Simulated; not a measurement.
# Settings and their price: amorphous Si (132 atoms)

Density of this cell: 2.26 g/cm³. The cell holds 132 atoms: 132 Si. Cell: a = 13.966 Å, b = 13.966 Å, c = 13.966 Å, α = 90.0°, β = 90.0°, γ = 90.0°. 132 atoms (132 Si) placed at random at 2.26 g/cm³, melted at 2500 K for 20 ps at fixed volume with the modified Tersoff potential (Kumagai, Izumi, Hara and Sakai, Comput. Mater. Sci. 39, 457 (2007)). Quenched from 2500 K to 300 K at 20 K/ps and fixed volume, held 5 ps. The starting density is a measured one.

Geometry: as built.

Reference run: Kohn-Sham DFT, PBE, PAW (set soft_2), plane waves, cutoff 420 eV, Γ point, gaussian smearing of 0.025 eV.

```
r.m.s. force component                           : 0.4785 eV/Å
pressure                                         : -0.4468 GPa
spacing of highest filled and lowest empty level : 0.0747 eV
SCF cycles                                       : 10
time                                             : 44 s on 4 threads of AMD EPYC 7B13 (Zen 3), shared host
```

**Question.** The same geometry is run again with each of these changes. How far do the results move, and how long does each run take?
- functional r2SCAN (500 eV)
- functional LDA
- functional PBEsol

Differences are against the plane-wave reference (Kohn-Sham DFT, PBE, PAW (set soft_2), plane waves), whose r.m.s. force component is 0.478 eV/Å. Times are for 4 threads of AMD EPYC 7B13 (Zen 3), shared host. The reference's time includes grids, which some other runs skip.

```
                       run  Δ force, r.m.s. (meV/Å)  share of r.m.s. force (%)  Δ pressure (GPa)  Δ gap (eV)  cycles     time  host memory (GiB)
                 reference                        -                          -                 -           -      10     44 s                3.1
functional r2SCAN (500 eV)                     65.9                       13.8             -1.14      0.0203      13  1.7 min                7.1
            functional LDA                     34.6                       7.23             -3.17     -0.0074       9     39 s                2.9
         functional PBEsol                     17.3                       3.62             -1.81     -0.0043      10     42 s                3.1
```

Among the changes of functional, dispersion, potentials or spin set against this reference, functional r2SCAN (500 eV) moves the forces most, by 66 meV/Å r.m.s. (14 %). 

[Logs are printed without paths, hosts, clocks, repeated set-up lines and the standing remarks that a program may print on its own settings, such as how far it seeks lower states.]

[Hosts, paths, dates, database ids (printed as entryN), source tags and the programs' standing remarks are cut or masked in the printed files.]
